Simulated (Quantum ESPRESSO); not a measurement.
# HoCd: which magnetic order is lowest

A self-consistent run ends on one state, which hangs on the start. Several orders of HoCd are started in Quantum ESPRESSO and their energies compared.

Main program and level: Quantum ESPRESSO 7.5; PBE with U = 7.5 eV on Ho f (atomic projectors); plane waves with SSSP 1.3 efficiency PBE potentials, no spin-orbit coupling.

Most raw output is cut from this account.

## Step 1: Set-up

The structure is cubic, space group Pm-3m (No. 221). Conventional cell: a = 3.705 Å, b = 3.705 Å, c = 3.705 Å, α = 90.00°, β = 90.00°, γ = 90.00°. Nearest to Ho lie 8 Cd at 3.21 Å. Nearest to Cd lie 8 Ho at 3.21 Å. Farther neighbours are not listed.

The cell comes from Materials Project 2023-11-01, a database of computed structures, and need not be the stable phase.

## Step 2: Run 1 (ferro +)

The signs are those of the starting moments on the seeded atoms, the atoms that are given a moment.

pw.in

```
&CONTROL
  calculation = 'scf'
  prefix = 'pwscf'
  outdir = './tmp'
  pseudo_dir = './pseudo'
  disk_io = 'nowf'
/
&SYSTEM
  ibrav = 0
  nat = 2
  ntyp = 2
  ecutwfc = 60
  ecutrho = 480
  nbnd = 26
  occupations = 'smearing'
  smearing = 'fd'
  degauss = 0.00367493
  nspin = 2
  starting_magnetization(1) = 0.1905
  starting_magnetization(2) = 0
/
&ELECTRONS
  conv_thr = 4d-09
  electron_maxstep = 150
  mixing_beta = 0.3
/
ATOMIC_SPECIES
Ho    164.9303 Ho.paw.z_21.atompaw.wentzcovitch.v1.2.upf
Cd    112.4140 Cd.pbe-dn-rrkjus_psl.0.3.1.UPF
CELL_PARAMETERS bohr
   7.0012927119    0.0000000000    0.0000000000
   0.0000000000    7.0012927119    0.0000000000
   0.0000000000    0.0000000000    7.0012927119
ATOMIC_POSITIONS crystal
Ho      0.5000000000    0.5000000000    0.5000000000
Cd      0.0000000000    0.0000000000    0.0000000000
K_POINTS automatic
8 8 8 0 0 0
HUBBARD {atomic}
U Ho-4f 7.5000
```

Command:

```
OMP_NUM_THREADS=1 mpirun -n 4 pw.x -nk 4 -in pw.in > pw.out
```

Run time: 1.8 min. Hardware: 4 MPI ranks of Intel Xeon 6975P-C (Granite Rapids), shared host; peak memory 1 GiB.

Spin moment in the atom's sphere by atom:

| atom | spin moment in the atom's sphere (μB) |
| --- | --- |
| Ho1 | 3.84 |
| Cd2 | 0.00 |

This step gave:

```
smearing term TS       : 0.03453 eV
magnetization          : 3.896 μB
absolute magnetization : 3.911 μB
final state            : ferromagnetic
```

## Step 3: Start 2: antiferro q=(0,0,1/2) +−

The cell is doubled to 4 atoms to hold this order. The wavevector q is in fractions of the reciprocal vectors of the crystal's primitive cell, as the cells of these inputs are built from it; moments change sign between cells as cos(2π q·R).

pw.in

```
&CONTROL
  calculation = 'scf'
  prefix = 'pwscf'
  outdir = './tmp'
  pseudo_dir = './pseudo'
  disk_io = 'nowf'
/
&SYSTEM
  ibrav = 0
  nat = 4
  ntyp = 3
  ecutwfc = 60
  ecutrho = 480
  nbnd = 43
  occupations = 'smearing'
  smearing = 'fd'
  degauss = 0.00367493
  nspin = 2
  starting_magnetization(1) = 0.1905
  starting_magnetization(2) = -0.1905
  starting_magnetization(3) = 0
/
&ELECTRONS
  conv_thr = 8d-09
  electron_maxstep = 150
  mixing_beta = 0.3
/
ATOMIC_SPECIES
Ho1   164.9303 Ho.paw.z_21.atompaw.wentzcovitch.v1.2.upf
Ho2   164.9303 Ho.paw.z_21.atompaw.wentzcovitch.v1.2.upf
Cd    112.4140 Cd.pbe-dn-rrkjus_psl.0.3.1.UPF
CELL_PARAMETERS bohr
   7.0012927119    0.0000000000    0.0000000000
   0.0000000000    7.0012927119    0.0000000000
   0.0000000000    0.0000000000   14.0025854238
ATOMIC_POSITIONS crystal
Ho1     0.5000000000    0.5000000000    0.2500000000
Ho2     0.5000000000    0.5000000000    0.7500000000
Cd      0.0000000000    0.0000000000    0.0000000000
Cd      0.0000000000    0.0000000000    0.5000000000
K_POINTS automatic
8 8 4 0 0 0
HUBBARD {atomic}
U Ho1-4f 7.5000
U Ho2-4f 7.5000
```

The job ended after 14 min (4 MPI ranks; peak memory 2.1 GiB).

Residual by cycle:

cycle, log10 residual and a bar from the least value:
```
        1        2.1 ############################
       11        2.3 ##############################
       20        0.8 #################
       30        0.7 ################
       40        1.3 #####################
       49        0.9 ##################
       59       -0.1 #########
       68        0.0 ##########
       78       -1.1 
       88        0.0 ##########
       97       -0.2 ########
      107       -0.9 ##
```

The run was cut off at its time limit.

After 107 cycles the residual stands at 0.12.

## Step 4: Start 3: antiferro q=(0,1/2,1/2) +−

This order needs a doubled cell of 4 atoms.

Edit pw.in of step 3 so:

```diff
@@ -33,11 +33,11 @@
    7.0012927119    0.0000000000    0.0000000000
-   0.0000000000    7.0012927119    0.0000000000
-   0.0000000000    0.0000000000   14.0025854238
+   0.0000000000   14.0025854238    0.0000000000
+   0.0000000000    7.0012927119    7.0012927119
 ATOMIC_POSITIONS crystal
-Ho1     0.5000000000    0.5000000000    0.2500000000
-Ho2     0.5000000000    0.5000000000    0.7500000000
+Ho1     0.5000000000    0.0000000000    0.5000000000
+Ho2     0.5000000000    0.5000000000    0.5000000000
 Cd      0.0000000000    0.0000000000    0.0000000000
-Cd      0.0000000000    0.0000000000    0.5000000000
+Cd      0.0000000000    0.5000000000    0.0000000000
 K_POINTS automatic
-8 8 4 0 0 0
+8 4 8 0 0 0
 HUBBARD {atomic}
```

Elapsed: 9.1 min, on 4 MPI ranks; peak memory 2.1 GiB; 36 min of CPU time.

Spin moment in the atom's sphere by atom:

```csv
atom,spin moment in the atom's sphere (μB)
Ho1,3.07
Ho2,-3.07
Cd3,0.00
Cd4,0.00
```

Read from the output:

| Item | Value |
| --- | --- |
| smearing term TS | 0.02474 eV |
| magnetization | 0 μB |
| absolute magnetization | 6.337 μB |
| final state | antiferromagnetic |

## Step 5: Start 4: antiferro q=(1/2,1/2,1/2) +−

The cell is doubled to 4 atoms to hold this order.

Edit pw.in of step 4 so:

```diff
@@ -32,12 +32,12 @@
 CELL_PARAMETERS bohr
-   7.0012927119    0.0000000000    0.0000000000
-   0.0000000000   14.0025854238    0.0000000000
-   0.0000000000    7.0012927119    7.0012927119
+  14.0025854238    0.0000000000    0.0000000000
+   7.0012927119    7.0012927119    0.0000000000
+   7.0012927119    0.0000000000    7.0012927119
 ATOMIC_POSITIONS crystal
-Ho1     0.5000000000    0.0000000000    0.5000000000
-Ho2     0.5000000000    0.5000000000    0.5000000000
+Ho1     0.7500000000    0.5000000000    0.5000000000
+Ho2     0.2500000000    0.5000000000    0.5000000000
 Cd      0.0000000000    0.0000000000    0.0000000000
-Cd      0.0000000000    0.5000000000    0.0000000000
+Cd      0.5000000000    0.0000000000    0.0000000000
 K_POINTS automatic
-8 4 8 0 0 0
+4 8 8 0 0 0
 HUBBARD {atomic}
```

Elapsed: 6.7 min, on 4 MPI ranks; peak memory 1.9 GiB.

This step gave:

```
smearing term TS       : 0.03941 eV
magnetization          : 0.016 μB
absolute magnetization : 8.324 μB
final state            : antiferromagnetic
largest moment         : 4.100 μB
```

## Step 6: Start 5: no spin polarisation

pw.in

```
&CONTROL
  calculation = 'scf'
  prefix = 'pwscf'
  outdir = './tmp'
  pseudo_dir = './pseudo'
  disk_io = 'nowf'
/
&SYSTEM
  ibrav = 0
  nat = 2
  ntyp = 2
  ecutwfc = 60
  ecutrho = 480
  nbnd = 24
  occupations = 'smearing'
  smearing = 'fd'
  degauss = 0.00367493
/
&ELECTRONS
  conv_thr = 4d-09
  electron_maxstep = 150
  mixing_beta = 0.3
/
ATOMIC_SPECIES
Ho    164.9303 Ho.paw.z_21.atompaw.wentzcovitch.v1.2.upf
Cd    112.4140 Cd.pbe-dn-rrkjus_psl.0.3.1.UPF
CELL_PARAMETERS bohr
   7.0012927119    0.0000000000    0.0000000000
   0.0000000000    7.0012927119    0.0000000000
   0.0000000000    0.0000000000    7.0012927119
ATOMIC_POSITIONS crystal
Ho      0.5000000000    0.5000000000    0.5000000000
Cd      0.0000000000    0.0000000000    0.0000000000
K_POINTS automatic
8 8 8 0 0 0
HUBBARD {atomic}
U Ho-4f 7.5000
```

Wall time 71 s (4 MPI ranks); peak memory 0.9 GiB; 4.7 min of CPU time.

This step gave:

* smearing term TS: 0.1089 eV
* final state: non-magnetic (no spin polarisation)

## Step 7: What a mistake does

As a test, an input with a fault in it is run.

pw.in

```
&CONTROL
  calculation = 'scf'
  prefix = 'pwscf'
  outdir = './tmp'
  pseudo_dir = './pseudo'
  disk_io = 'nowf'
/
&SYSTEM
  ibrav = 0
  nat = 2
  ntyp = 2
  ecutwfc = 60
  ecutrho = 480
  nbnd = 26
  occupations = 'smearing'
  smearing = 'fd'
  degauss = 0.00367493
  nspin = 2
  tot_magnetization = 400
  starting_magnetization(1) = 0.1905
  starting_magnetization(2) = 0
/
&ELECTRONS
  conv_thr = 4d-09
  electron_maxstep = 50
  mixing_beta = 0.3
/
ATOMIC_SPECIES
Ho    164.9303 Ho.paw.z_21.atompaw.wentzcovitch.v1.2.upf
Cd    112.4140 Cd.pbe-dn-rrkjus_psl.0.3.1.UPF
CELL_PARAMETERS angstrom
   3.7049245500    0.0000000000    0.0000000000
   0.0000000000    3.7049245500    0.0000000000
   0.0000000000    0.0000000000    3.7049245500
ATOMIC_POSITIONS crystal
Ho      0.5000000000    0.5000000000    0.5000000000
Cd      0.0000000000    0.0000000000    0.0000000000
K_POINTS automatic
8 8 8 0 0 0
HUBBARD {atomic}
U Ho-4f 7.5000
```

Elapsed: 0.76 s, on 4 MPI ranks; peak memory 0.05 GiB.

The program refused the input before any cycle.

The program's message: “setup (1): too few spin up bands”

The fault put into the input: tot_magnetization larger than the electron count.

## Step 8: The states side by side

An order is kept where moments of 0.15 μB or more survive with the typed signs; meshes match where a doubled cell samples the same k points as the first cell.

Orders:

| start | final state | typed order kept | energy over the lowest (meV a seeded atom) | largest site moment (μB) | net moment (μB a cell of the first run) | mesh matched | CPU time (s) |
| --- | --- | --- | --- | --- | --- | --- | --- |
| ferro + | ferromagnetic | yes | 688.1 | 3.842 | 3.896 | yes | 426.3 |
| antiferro q=(0,1/2,1/2) +- | antiferromagnetic | yes | 348.7 | 3.069 | 0 | yes | 2182 |
| antiferro q=(1/2,1/2,1/2) +- | antiferromagnetic | yes | 0 | 4.1 | 0.007788 | yes | 1595 |
| no spin polarisation | non-magnetic | - | 6164 | 0 | 0 | yes | 282.6 |

## Step 9: Fillings of the first corrected shells

```csv
start,type,spin,occupation numbers
ferro +,Ho,up,1.000 1.000 1.000 1.000 1.000 1.000 1.000
ferro +,Ho,down,0.002 0.002 0.002 0.223 0.999 0.999 0.999
"antiferro q=(0,1/2,1/2) +-",Ho1,up,0.992 0.993 0.993 0.993 0.996 0.996 0.996
"antiferro q=(0,1/2,1/2) +-",Ho1,down,0.001 0.001 0.001 0.982 0.982 0.982 0.983
"antiferro q=(0,1/2,1/2) +-",Ho2,up,0.001 0.001 0.001 0.982 0.982 0.982 0.983
"antiferro q=(0,1/2,1/2) +-",Ho2,down,0.992 0.993 0.993 0.993 0.996 0.996 0.996
"antiferro q=(1/2,1/2,1/2) +-",Ho1,up,1.000 1.000 1.000 1.000 1.000 1.000 1.000
"antiferro q=(1/2,1/2,1/2) +-",Ho1,down,0.001 0.001 0.001 0.001 1.000 1.000 1.000
"antiferro q=(1/2,1/2,1/2) +-",Ho2,up,0.001 0.001 0.001 0.001 1.000 1.000 1.000
"antiferro q=(1/2,1/2,1/2) +-",Ho2,down,1.000 1.000 1.000 1.000 1.000 1.000 1.000
```

## Step 10: Results

```
moments, largest by run                         : 3.84, 3.07, 4.10, 0 μB
spread of the energies of the runs with moments : 688 meV a seeded atom
```

What this shows: Under a U these runs seem to end in unlike orbital states: the fillings of their corrected shells differ, or their energies lie too far apart for exchange alone. The differences are then no exchange energies, and the ranking says little of the magnetic order. Seeding all runs from one set of occupation matrices is the usual remedy. Open 4f shells have many stationary orbital fillings, so the state need not be the lowest, and spin-only moments miss the orbital part.

[Logs and program files are shortened in this print: banners, set-up blocks, solver, clock and traceback lines can be left out without a mark of their own.]

[Logs are printed without paths, hosts, clocks, repeated set-up lines and the standing remarks that a program may print on its own settings, such as how far it seeks lower states.]

[Hosts, paths, dates, database ids (printed as entryN), source tags and the programs' standing remarks are cut or masked in the printed files.]

[Where a cell is said to come from a database of computed structures, the database is the Materials Project.]
